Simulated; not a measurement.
**MgO (Fm-3m): N_O, q = 0**

How does the lattice of MgO (Fm-3m) respond to N_O at charge 0, and which states lie at the filling edge? The model is a cell of 54 host atoms with 1 O taken out and 1 N put in.

Calculated with an electronic-structure code; plane-wave PAW DFT, r2SCAN; relaxation and single points of a defect supercell.

## 1. The structure

The cell holds 54 atoms: 27 Mg, 26 O and 1 N. Cell: a = 8.919 Å, b = 8.919 Å, c = 8.919 Å, α = 60.0°, β = 60.0°, γ = 60.0°. It derives from MgO (space group Fm-3m). Nearest the centre at fractional (0.500, 0.500, 0.500): N28 at 0.00 Å, Mg47 at 2.10 Å, Mg51 at 2.10 Å, Mg35 at 2.10 Å, Mg45 at 2.10 Å, Mg29 at 2.10 Å, Mg33 at 2.10 Å, O26 at 2.97 Å.

Coordinates:

```xyz
54
Lattice="0.0000 6.3066 6.3066 6.3066 0.0000 6.3066 6.3066 6.3066 0.0000" Properties=species:S:1:pos:R:3 pbc="T T T"
Mg    0.0000    0.0000    0.0000
O     2.1022    2.1022    2.1022
Mg    2.1022    2.1022    0.0000
O     4.2044    4.2044    2.1022
Mg    4.2044    4.2044    0.0000
O     6.3066    6.3066    2.1022
Mg    2.1022    0.0000    2.1022
O     4.2044    2.1022    4.2044
Mg    4.2044    2.1022    2.1022
O     6.3066    4.2044    4.2044
Mg    6.3066    4.2044    2.1022
O     8.4088    6.3066    4.2044
Mg    4.2044    0.0000    4.2044
O     6.3066    2.1022    6.3066
Mg    6.3066    2.1022    4.2044
O     8.4088    4.2044    6.3066
Mg    8.4088    4.2044    4.2044
O    10.5110    6.3066    6.3066
Mg    0.0000    2.1022    2.1022
O     2.1022    4.2044    4.2044
Mg    2.1022    4.2044    2.1022
O     4.2044    6.3066    4.2044
Mg    4.2044    6.3066    2.1022
O     6.3066    8.4088    4.2044
Mg    2.1022    2.1022    4.2044
O     4.2044    4.2044    6.3066
Mg    4.2044    4.2044    4.2044
N     6.3066    6.3066    6.3066
Mg    6.3066    6.3066    4.2044
O     8.4088    8.4088    6.3066
Mg    4.2044    2.1022    6.3066
O     6.3066    4.2044    8.4088
Mg    6.3066    4.2044    6.3066
O     8.4088    6.3066    8.4088
Mg    8.4088    6.3066    6.3066
O    10.5110    8.4088    8.4088
Mg    0.0000    4.2044    4.2044
O     2.1022    6.3066    6.3066
Mg    2.1022    6.3066    4.2044
O     4.2044    8.4088    6.3066
Mg    4.2044    8.4088    4.2044
O     6.3066   10.5110    6.3066
Mg    2.1022    4.2044    6.3066
O     4.2044    6.3066    8.4088
Mg    4.2044    6.3066    6.3066
O     6.3066    8.4088    8.4088
Mg    6.3066    8.4088    6.3066
O     8.4088   10.5110    8.4088
Mg    4.2044    4.2044    8.4088
O     6.3066    6.3066   10.5110
Mg    6.3066    6.3066    8.4088
O     8.4088    8.4088   10.5110
Mg    8.4088    8.4088    8.4088
O    10.5110   10.5110   10.5110
```

The host's dielectric constants go in as inputs: 3.23 for the electrons alone, 10.09 with the ions, from a response run on this crystal (DFPT, PBEsol) at that run's own cell.

The cell's shortest repeat is 8.9 Å.

The run is spin-polarised, with the moment locked to 1 μB.

## 2. Relaxation, r2SCAN

Random displacements of about 0.05 Å break the site symmetry at the start, so that the relaxation can reach a distorted minimum if there is one. Forces are taken at one point at (¼, ¼, ¼). The electron count is odd, so at least one spin is unpaired; this run locks the moment at 1 μB.

The input, q0_M1.relax/input.yaml:

```yaml
crystal:
  lattice:
    - [0.0, 2.10219755, 2.10219755]
    - [2.10219755, 0.0, 2.10219755]
    - [2.10219755, 2.10219755, 0.0]
  atoms:
    - { symbol: Mg, position: [0.0, 0.0, 0.0] }
    - { symbol: O, position: [0.5, 0.5, 0.5] }
  supercell: [3, 3, 3]
  defects: [{ substitution: { at: 27, symbol: "N" } }]
basis:
  ecutwfc: 500
  xc_grid: 2
hamiltonian:
  xc: r2scan
kpoints:
  mp_grid: { grid: [1, 1, 1], shift: [0.25, 0.25, 0.25] }
magnetization:
  spin_polarized: true
  initial_magnetization: 1
  spin_locking: { lock_magnetization: hard }
scf:
  occupations: { method: fixed }
  max_iter: 100
output:
  forces: true
  charged_corrections: { epsilon: 3.23, static_epsilon: 10.09 }
relax:
  f_tol: 0.02
  max_steps: 80
  random_displacement: { amplitude: 0.05, seed: 7895 }
checkpoint:
  write: "../q0_M1.relax.run"
  compress: false
  write_wavefunctions: true
  write_every: 100000
```

Launch:

```console
$ dft run input.yaml --threads 4 --pin off --max-ram 7536MiB --backend cpu --events-out ev --progress --plain --runs-dir out
```

Numbers of over 12 decimals in the logs are rounded to 6 here.

What it wrote:

```text
[... repeated set-up lines and file paths are left out, and long positions are rounded to six places ...]
Warning: This run holds its total moment fixed (magnetization.spin_locking.lock_magnetization: hard) and mixes its density by anderson or broyden (scf.mixing.algorithm, typed or taken by auto). [...]
Engine: dft, aarch64-unknown-linux-gnu
Pseudopotentials: kind: paw
Pseudopotential: Mg, paw, valence charge 10, recommended cutoff 500 eV (meta_gga), Mg.paw
Pseudopotential: O, paw, valence charge 6, recommended cutoff 500 eV (meta_gga), O.paw
Pseudopotential: N, paw, valence charge 5, recommended cutoff 500 eV (meta_gga), N.paw
Functional definition: r2SCAN
  parameter k0 = 0.174
  parameter k1 = 0.065
  parameter a1 = 4.9479
  exchange = r2scan_x(k0 = k0, k1 = k1, a1 = a1)
  correlation = r2scan_c
Crystal: 54 atoms, lattice volume = 501.666 Å³
Basis set: ecut = 500 eV, 12675 PW (Γ), exchange–correlation on 144×144×144 points (8 copies of the dense FFT grid, shifted against one another)
Bands: 270, of which v1, the nominal top of the filled ones, is band 216 counted from 1 (215 counted from 0)
Symmetry: 1 space group operations
k-points: 1
Non-local potential: Mg, projectors of the file, l = 0: 3, l = 1: 2, l = 2: 1
Non-local potential: O, projectors of the file, l = 0: 2, l = 1: 2, l = 2: 1
Non-local potential: N, projectors of the file, l = 0: 2, l = 1: 2, l = 2: 1
PAW form: soft (Blöchl's): semilocal exchange-correlation on the pseudo side does not see the compensation charge
PAW frozen core: Mg, regenerated for the run's functional (the file was generated under x = pbe(κ = 0.804, μ = 0.219515), c = pbe(β = 0.066725))
PAW frozen core: O, regenerated for the run's functional (the file was generated under x = pbe(κ = 0.804, μ = 0.219515), c = pbe(β = 0.066725))
PAW frozen core: N, regenerated for the run's functional (the file was generated under x = pbe(κ = 0.804, μ = 0.219515), c = pbe(β = 0.066725))
PAW one-centre angular grid: Mg, 302 points (default); XC on 224 Gauss nodes
PAW one-centre angular grid: O, 302 points (default); XC on 160 Gauss nodes
PAW one-centre angular grid: N, 302 points (default); XC on 160 Gauss nodes
Initial density: superposition of atomic densities (chi_scale 0.1, normalization cell, long waves kept (reshape's long-wave potential 0.14 eV rms))
Starting moments: Σ|m| = 1 μB on 54 of 54 sites
Initial wavefunctions: pseudopotential atomic-orbital guess
Functional: x = r2scan, c = r2scan; τ floored in thin density (d = 2e-4 eV/Å³)
SCF iter   1: F=—  HF=-67258.029410 eV  |F-HF|=—  |Δ(HF+E_count)|=         —  Δρ=4.47e-2 (↑4.11e-2 ↓4.47e-2)  dr2=2.88e1  dr2_τ=6.55e-1  dr2_m=8.44e-2  M=1.000 μB ∫|m|=1.040 μB  β_m=1.20  ethr=3.10e-3  ⟨swp⟩=5.0  Hψ=1502  notcnv=0  defer=104
preconditioner: auto → Resta (q_TF=auto, 2.660 Å⁻¹)  ε∞=3.0  [insulator: Δε(μ)=0.029 eV  Ē_g=17.040 eV  n_scr=168 (ndim 8)  ℏωp=24.3 eV  f_vac=0.000  ε∞_Penn≈3.0]
spin=Collinear: Resta preconditioning applied to the charge; magnetization (m = ρ↑ − ρ↓) channel mixes plain (no charge-response kernel on spin).
SCF iter   2: F=—  HF=-67261.330461 eV  |F-HF|=—  |Δ(HF+E_count)|=    3.30e0  Δρ=3.05e-2 (↑2.89e-2 ↓3.05e-2)  dr2=9.69e0  dr2_τ=1.76e-1  dr2_m=3.45e-1  M=1.000 μB ∫|m|=1.220 μB  β_m=1.20  ethr=3.10e-3  ⟨swp⟩=2.0  Hψ=750  notcnv=0  defer=98  κ⁻¹=1.0e0(r=1)
SCF iter   3: F=—  HF=-67263.632875 eV  |F-HF|=—  |Δ(HF+E_count)|=    2.30e0  Δρ=1.94e-2 (↑1.87e-2 ↓1.94e-2)  dr2=4.17e0  dr2_τ=5.64e-2  dr2_m=4.14e-2  M=1.000 μB ∫|m|=1.214 μB  β_m=1.20  ethr=2.25e-3  ⟨swp⟩=2.5  Hψ=617  notcnv=0  defer=105  κ⁻¹=1.6e-1(r=2)
SCF iter   4: F=—  HF=-67265.116560 eV  |F-HF|=—  |Δ(HF+E_count)|=    1.48e0  Δρ=9.92e-3 (↑9.92e-3 ↓9.16e-3)  dr2=1.07e0  dr2_τ=2.71e-2  dr2_m=1.40e-2  M=1.000 μB ∫|m|=1.163 μB  β_m=1.20  ethr=9.67e-4  ⟨swp⟩=2.0  Hψ=743  notcnv=0  defer=105  κ⁻¹=6.0e-2(r=3)
SCF iter   5: F=—  HF=-67265.804945 eV  |F-HF|=—  |Δ(HF+E_count)|=   6.88e-1  Δρ=3.47e-3 (↑3.33e-3 ↓3.47e-3)  dr2=1.01e-1  dr2_τ=3.33e-3  dr2_m=2.67e-3  M=1.000 μB ∫|m|=1.147 μB  β_m=1.20  ethr=2.47e-4  ⟨swp⟩=3.0  Hψ=841  notcnv=0  defer=105  κ⁻¹=8.8e-3(r=4)
SCF iter   6: F=—  HF=-67265.855127 eV  |F-HF|=—  |Δ(HF+E_count)|=   5.02e-2  Δρ=2.03e-3 (↑1.95e-3 ↓2.03e-3)  dr2=3.26e-2  dr2_τ=7.23e-4  dr2_m=1.98e-4  M=1.000 μB ∫|m|=1.141 μB  β_m=1.20  ethr=2.34e-5  ⟨swp⟩=2.5  Hψ=617  notcnv=0  defer=105  κ⁻¹=1.2e-3(r=5)
SCF iter   7: F=—  HF=-67265.869302 eV  |F-HF|=—  |Δ(HF+E_count)|=   1.42e-2  Δρ=6.92e-4 (↑6.92e-4 ↓6.90e-4)  dr2=4.68e-3  dr2_τ=1.16e-4  dr2_m=1.46e-4  M=1.000 μB ∫|m|=1.136 μB  β_m=1.20  ethr=7.57e-6  ⟨swp⟩=2.0  Hψ=884  notcnv=0  defer=105  κ⁻¹=2.1e-4(r=6)
SCF iter   8: F=—  HF=-67265.873286 eV  |F-HF|=—  |Δ(HF+E_count)|=   3.98e-3  Δρ=3.45e-4 (↑3.28e-4 ↓3.45e-4)  dr2=9.51e-4  dr2_τ=3.51e-5  dr2_m=5.48e-5  M=1.000 μB ∫|m|=1.134 μB  β_m=1.20  ethr=1.09e-6  ⟨swp⟩=3.0  Hψ=985  notcnv=0  defer=105  κ⁻¹=5.2e-5(r=7)
SCF iter   9: F=—  HF=-67265.874737 eV  |F-HF|=—  |Δ(HF+E_count)|=   1.45e-3  Δρ=1.79e-4 (↑1.46e-4 ↓1.79e-4)  dr2=1.94e-4  dr2_τ=5.32e-6  dr2_m=5.84e-6  M=1.000 μB ∫|m|=1.135 μB  β_m=1.20  ethr=2.21e-7  ⟨swp⟩=2.0  Hψ=619  notcnv=0  defer=105  κ⁻¹=4.0e-6(r=8)
SCF iter  10: F=—  HF=-67265.874997 eV  |F-HF|=—  |Δ(HF+E_count)|=   2.60e-4  Δρ=1.18e-4 (↑8.02e-5 ↓1.18e-4)  dr2=8.56e-5  dr2_τ=1.14e-6  dr2_m=4.04e-6  M=1.000 μB ∫|m|=1.136 μB  β_m=1.20  ethr=4.50e-8  ⟨swp⟩=2.0  Hψ=945  notcnv=0  defer=105  κ⁻¹=4.9e-6(r=8)
SCF iter  11: F=—  HF=-67265.875052 eV  |F-HF|=—  |Δ(HF+E_count)|=   5.50e-5  Δρ=9.88e-5 (↑6.09e-5 ↓9.88e-5)  dr2=6.44e-5  dr2_τ=2.89e-7  dr2_m=1.90e-6  M=1.000 μB ∫|m|=1.135 μB  β_m=1.20  ethr=1.99e-8  ⟨swp⟩=3.0  Hψ=954  notcnv=0  defer=105  κ⁻¹=3.6e-6(r=8)
SCF iter  12: F=—  HF=-67265.875073 eV  |F-HF|=—  |Δ(HF+E_count)|=   2.13e-5  Δρ=8.77e-5 (↑5.33e-5 ↓8.77e-5)  dr2=5.21e-5  dr2_τ=1.18e-7  dr2_m=1.44e-6  M=1.000 μB ∫|m|=1.135 μB  β_m=1.20  ethr=1.49e-8  ⟨swp⟩=2.0  Hψ=613  notcnv=0  defer=105  κ⁻¹=1.6e-6(r=8)
SCF iter  13: F=—  HF=-67265.875089 eV  |F-HF|=—  |Δ(HF+E_count)|=   1.55e-5  Δρ=6.76e-5 (↑4.32e-5 ↓6.76e-5)  dr2=3.37e-5  dr2_τ=1.00e-7  dr2_m=7.92e-7  M=1.000 μB ∫|m|=1.136 μB  β_m=1.20  ethr=1.21e-8  ⟨swp⟩=3.0  Hψ=828  notcnv=0  defer=105  κ⁻¹=1.5e-5(r=8)
SCF iter  14: F=—  HF=-67265.875096 eV  |F-HF|=—  |Δ(HF+E_count)|=   7.33e-6  Δρ=3.05e-5 (↑2.51e-5 ↓3.05e-5)  dr2=7.06e-6  dr2_τ=1.13e-7  dr2_m=1.93e-7  M=1.000 μB ∫|m|=1.136 μB  β_m=1.20  ethr=2.32e-9  ⟨swp⟩=2.0  Hψ=1939  notcnv=0  κ⁻¹=1.4e-5(r=8)
[...]
relax step   6: F+E_penalty+E_count = -67266.77363000 eV  Δ(F+E_penalty+E_count) = -2.638e-4 eV  max|allowed force component| = 1.681e-2 eV/Å  Δτ_max = 0.0017 Å  (8 SCF iters, accepted)
relax step   7: F+E_penalty+E_count = -67266.77374009 eV  Δ(F+E_penalty+E_count) = -1.101e-4 eV  max|allowed force component| = 1.008e-2 eV/Å  Δτ_max = 0.0018 Å  (9 SCF iters, accepted)
relax step   8: F+E_penalty+E_count = -67266.77387936 eV  Δ(F+E_penalty+E_count) = -1.393e-4 eV  max|allowed force component| = 9.962e-3 eV/Å  Δτ_max = 0.0032 Å  (11 SCF iters, accepted)
relax step   9: F+E_penalty+E_count = -67266.77407464 eV  Δ(F+E_penalty+E_count) = -1.953e-4 eV  max|allowed force component| = 2.159e-2 eV/Å  Δτ_max = 0.0056 Å  (12 SCF iters, accepted)
relax step  10: F+E_penalty+E_count = -67266.77425261 eV  Δ(F+E_penalty+E_count) = -1.780e-4 eV  max|allowed force component| = 2.434e-2 eV/Å  Δτ_max = 0.0057 Å  (11 SCF iters, dr2 threshold 4.55e-7 eV, accepted)
relax step  11: F+E_penalty+E_count = -67266.77449000 eV  Δ(F+E_penalty+E_count) = -2.374e-4 eV  max|allowed force component| = 1.208e-2 eV/Å  Δτ_max = 0.0034 Å  (9 SCF iters, dr2 threshold 5.92e-7 eV, accepted)
iter 1 solved again at ethr=1.19e-11 eV; its pass at ethr=3.10e-3 eV (dr2=5.12e-8 eV) is discarded
SCF iter   1: F=—  HF=-67266.774490 eV  |F-HF|=—  |Δ(HF+E_count)|=         —  Δρ=3.77e-6 (↑2.01e-6 ↓3.77e-6)  dr2=5.12e-8  dr2_τ=8.51e-10  dr2_m=1.03e-8  M=1.000 μB ∫|m|=1.145 μB  β_m=1.20  ethr=1.19e-11  ⟨swp⟩=1.0  Hψ=1310  notcnv=0  defer=91
SCF iter   2: F=—  HF=-67266.774490 eV  |F-HF|=—  |Δ(HF+E_count)|=   5.56e-8  Δρ=4.26e-6 (↑1.88e-6 ↓4.26e-6)  dr2=6.77e-8  dr2_τ=5.35e-10  dr2_m=8.28e-9  M=1.000 μB ∫|m|=1.145 μB  β_m=1.20  ethr=1.19e-11  ⟨swp⟩=2.0  Hψ=1274  notcnv=0  κ⁻¹=1.0e0(r=1)
SCF iter   3: F=—  HF=-67266.774490 eV  |F-HF|=—  |Δ(HF+E_count)|=   5.73e-9  Δρ=4.23e-6 (↑1.85e-6 ↓4.23e-6)  dr2=6.59e-8  dr2_τ=5.54e-10  dr2_m=8.47e-9  M=1.000 μB ∫|m|=1.145 μB  β_m=1.20  ethr=1.19e-11  ⟨swp⟩=2.0  Hψ=952  notcnv=0  κ⁻¹=8.5e-4(r=2)
SCF iter   4: F=—  HF=-67266.774490 eV  |F-HF|=—  |Δ(HF+E_count)|=   2.51e-8  Δρ=4.01e-6 (↑1.76e-6 ↓4.01e-6)  dr2=6.01e-8  dr2_τ=4.86e-10  dr2_m=7.41e-9  M=1.000 μB ∫|m|=1.145 μB  β_m=1.20  ethr=1.19e-11  ⟨swp⟩=3.0  Hψ=1122  notcnv=0  κ⁻¹=7.5e-4(r=3)
SCF iter   5: F=-67266.774490 eV  HF=-67266.774490 eV  |F-HF|=4.51e-9  |Δ(HF+E_count)|=   1.11e-7  Δρ=1.67e-6 (↑8.76e-7 ↓1.67e-6)  dr2=1.26e-8  dr2_τ=1.48e-10  dr2_m=1.67e-9  M=1.000 μB ∫|m|=1.145 μB  ethr=1.19e-11  ⟨swp⟩=4.0  Hψ=1527  notcnv=0
SCF 12 converged in 5 iterations: F = -67266.774490 eV  dr2 = 1.26e-8
relax step  12: F+E_penalty+E_count = -67266.77449015 eV  Δ(F+E_penalty+E_count) = -1.444e-7 eV  max|allowed force component| = 1.180e-2 eV/Å  Δτ_max = 0.0000 Å  (5 SCF iters, accepted)
NSCF: frozen V_eff on 1 k-points
the band table was solved once a step of the walk had ended and its energy, with any forces and stress, was formed, with the checks that follow a solve (2222 applications of the Hamiltonian). They found nothing against the state; [...]
iter 1 solved again at ethr=2.92e-12 eV; its pass at ethr=3.10e-3 eV (dr2=1.26e-8 eV) is discarded
SCF iter   1: F=—  HF=-67266.774490 eV  |F-HF|=—  |Δ(HF+E_count)|=         —  Δρ=1.67e-6 (↑8.76e-7 ↓1.67e-6)  dr2=1.26e-8  dr2_τ=1.48e-10  dr2_m=1.66e-9  M=1.000 μB ∫|m|=1.145 μB  β_m=1.20  ethr=2.92e-12  ⟨swp⟩=1.0  Hψ=1499  notcnv=0
SCF iter   2: F=-67266.774490 eV  HF=-67266.774490 eV  |F-HF|=1.02e-9  |Δ(HF+E_count)|=   7.61e-9  Δρ=1.75e-6 (↑8.37e-7 ↓1.75e-6)  dr2=1.54e-8  dr2_τ=7.06e-11  dr2_m=1.16e-9  M=1.000 μB ∫|m|=1.145 μB  ethr=2.92e-12  ⟨swp⟩=3.0  Hψ=1137  notcnv=0
SCF 13 converged in 2 iterations: F = -67266.774490 eV  dr2 = 1.54e-8
NSCF: frozen V_eff on 1 k-points
the band table was solved once a step of the walk had ended and its energy, with any forces and stress, was formed, with the checks that follow a solve (1565 applications of the Hamiltonian). They found nothing against the state; [...]
SCF converged after 2 iterations
Stability not checked: this state was not tested for a lower state beside it, because the mixer in use, unlike msr1, does not test its closes by its own steps (another_mixer; see scf.mixing.algorithm and scf.lower_state_search)
Magnetization: 1.0000 μB (216.0000 up, 215.0000 down)
Absolute magnetization: 1.1445 μB (∫|ρ↑−ρ↓|, with the PAW one-centre terms)
Spin contamination: 0.0052 ħ² per cell (⟨S²⟩ above its minimum at these occupations)
Per-site moments (μB) at R_I (Å): [(-1.0999920509635182e-5, 0.864478), (-0.000314, 0.864580), (-1.859491803875484e-5, 0.857864), [... 51 left out ...]
Free energy (F): -67266.774490 eV
Harris-Foulkes:  -67266.774490 eV  (|F-HF|=1.02e-9)
Internal energy: -67266.774490 eV  (E = F + TS)
E sigma→0 (E₀):  -67266.774490 eV
Fermi energy:    8.551231 (↑ 8.271766, ↓ 8.551231) eV
--- Per-component energies (eV) ---
  E_band       = -8385.147190
  E_kinetic    = 6890.883354
  E_local      = -43173.334667  (includes V_loc(G=0)·N_el)
  E_nonlocal   = 3847.794210
  E_hartree    = 14962.119657
  E_xc         = -2774.931794
  E_vxc        = -4002.785352  (∫ρ·V_xc dr)
  E_paw        = -12280.910877  (= ΣΔE_a)
  E_vpaw       = -2129.905185  (= ΣTr[D̂ρ^β])
  E_aug_tail   = 0.026901  (compensation charges beyond the density's cutoff)
  E_vtau       = 257.934327  (kinetic-family band-sum trace: ∫τ·v_τ [+ j·A + Jᵃ·Aᵃ] dr)
  E_ewald      = -34736.853626
  E_core_change = -1.567649  (= ΣΔE_core)
  E_smearing   = -0.000000  (= −TS)
  E_closure    = -0.000000  (closes the sum)
  Σ components = -67266.774490   (vs F -67266.774490, Δ=0.00e0)
--- Forces (eV/Å), atoms counted from 1 ---
  atom   1  Mg     0.00135597     0.00234001     0.00011393
  atom   2  O      0.00069019     0.00029885    -0.00289787
  [... 25 atoms left out ...]
  atom  28  N      0.00030430    -0.00151689     0.00069127
  atom  29  Mg     0.00753585     0.00680284     0.00780312
  [... 3 atoms left out ...]
  atom  33  Mg    -0.00132366    -0.00348537     0.00395016
  [... 1 atom left out ...]
  atom  35  Mg     0.00145136     0.00062112    -0.00838217
  [... 4 atoms left out ...]
  atom  40  O     -0.00007801     0.00054789    -0.00041211
  [... 3 atoms left out ...]
  atom  44  O     -0.00062651     0.00004564    -0.00032852
  atom  45  Mg    -0.00172996     0.00191667     0.01190076
  atom  46  O      0.00044960     0.00019187     0.00149251
  atom  47  Mg    -0.00009418     0.00268960    -0.00273926
  [... 3 atoms left out ...]
  atom  51  Mg    -0.00775021    -0.00806594    -0.00723480
  [... 3 atoms left out ...]
  max |Σ_I F_I| component: 8.41e-3 eV/Å
--- Band table (eV) ---
  k-point 0 ↑: bands = ["-67.1791", "-67.1776", "-67.1703", "-67.1680", [... 262 left out ...] "21.3554", "21.4981", "21.5536", "21.6273"]
  k-point 0 ↓: bands = ["-67.1792", "-67.1777", "-67.1703", "-67.1680", [... 262 left out ...] "21.4011", "21.5015", "21.5653", "21.6450"]
--- Relaxed structure (12 steps of the walk, 11 accepted, 0 SCFs on fresh bases) ---
  F+E_penalty+E_count = -67266.77449015 eV   max|allowed force component| = 1.180e-2 eV/Å
  atoms:
    - { symbol: Mg, position: [-0.000501, 1.5805286805550773e-5, 0.000190] }
    - { symbol: O, position: [0.166593, 0.167294, 0.165387] }
    [... 25 atoms left out ...]
    - { symbol: N, position: [0.499446, 0.500007, 0.500244] }
    - { symbol: Mg, position: [0.329936, 0.330133, 0.665249] }
    [... 3 atoms left out ...]
    - { symbol: Mg, position: [0.327811, 0.667327, 0.335604] }
    [... 1 atom left out ...]
    - { symbol: Mg, position: [0.332247, 0.672057, 0.664762] }
    [... 4 atoms left out ...]
    - { symbol: O, position: [0.835838, 0.163615, 0.500205] }
    [... 3 atoms left out ...]
    - { symbol: O, position: [0.831820, 0.500020, 0.168584] }
    - { symbol: Mg, position: [0.666590, 0.327994, 0.335687] }
    - { symbol: O, position: [0.835842, 0.500464, 0.500029] }
    - { symbol: Mg, position: [0.671063, 0.332730, 0.664868] }
    [... 3 atoms left out ...]
    - { symbol: Mg, position: [0.668958, 0.669901, 0.335205] }
    [... 3 atoms left out ...]
```

Wall time 6 min (4 threads of Arm Neoverse V1, shared host); peak memory 2.4 GiB.

Step by step:

```tsv
step	energy less that of the first step (eV)	largest force component (eV/Å)
1	0.0000	1.0846
2	-0.5874	0.6920
3	-0.8902	0.0930
4	-0.8594	0.3055
5	-0.8983	0.0210
6	-0.8985	0.0168
7	-0.8986	0.0101
8	-0.8988	0.0100
9	-0.8990	0.0216
10	-0.8992	0.0243
11	-0.8994	0.0121
12	-0.8994	0.0118
```

Relaxation step 4 was tried and not accepted.

The atoms that moved most (Å, from the sites as typed, ahead of the random displacement, the mean shift of all atoms taken out):

```tsv
atom	dx	dy	dz	length
Mg29	-0.031	-0.028	-0.038	0.057
Mg51	0.031	0.028	0.038	0.056
Mg45	-0.020	0.016	-0.031	0.041
Mg35	0.020	-0.017	0.030	0.040
Mg33	0.017	-0.019	-0.027	0.037
Mg47	-0.017	0.018	0.027	0.037
O22	-0.019	-0.001	-0.023	0.030
O34	0.019	0.001	0.022	0.029
```

The largest force component ends at 0.0118 eV/Å, within the tolerance of 0.02 eV/Å. The energy fell by 0.90 eV, counted from the randomly displaced start.

Neighbours of N28 at the end:

```tsv
atom	distance (Å)
Mg47	2.121
Mg33	2.121
Mg35	2.123
Mg45	2.123
Mg29	2.141
Mg51	2.141
O12	2.961
O44	2.961
O24	2.964
O32	2.965
O26	2.977
O30	2.977
O40	3.000
O16	3.000
O10	3.001
O46	3.001
```

[end of part 1 of 2]

[Logs are printed without paths, hosts, clocks, repeated set-up lines and the standing remarks that a program may print on its own settings, such as how far it seeks lower states.]

[Hosts, paths, dates, database ids (printed as entryN), source tags and the programs' standing remarks are cut or masked in the printed files.]

[A defect's name tells the site on which it was built; relaxed atoms can leave that site.]

[For some hosts the program warned that the k-mesh of the response run may be too coarse for force constants and the static dielectric constant; such warnings are not shown here.]
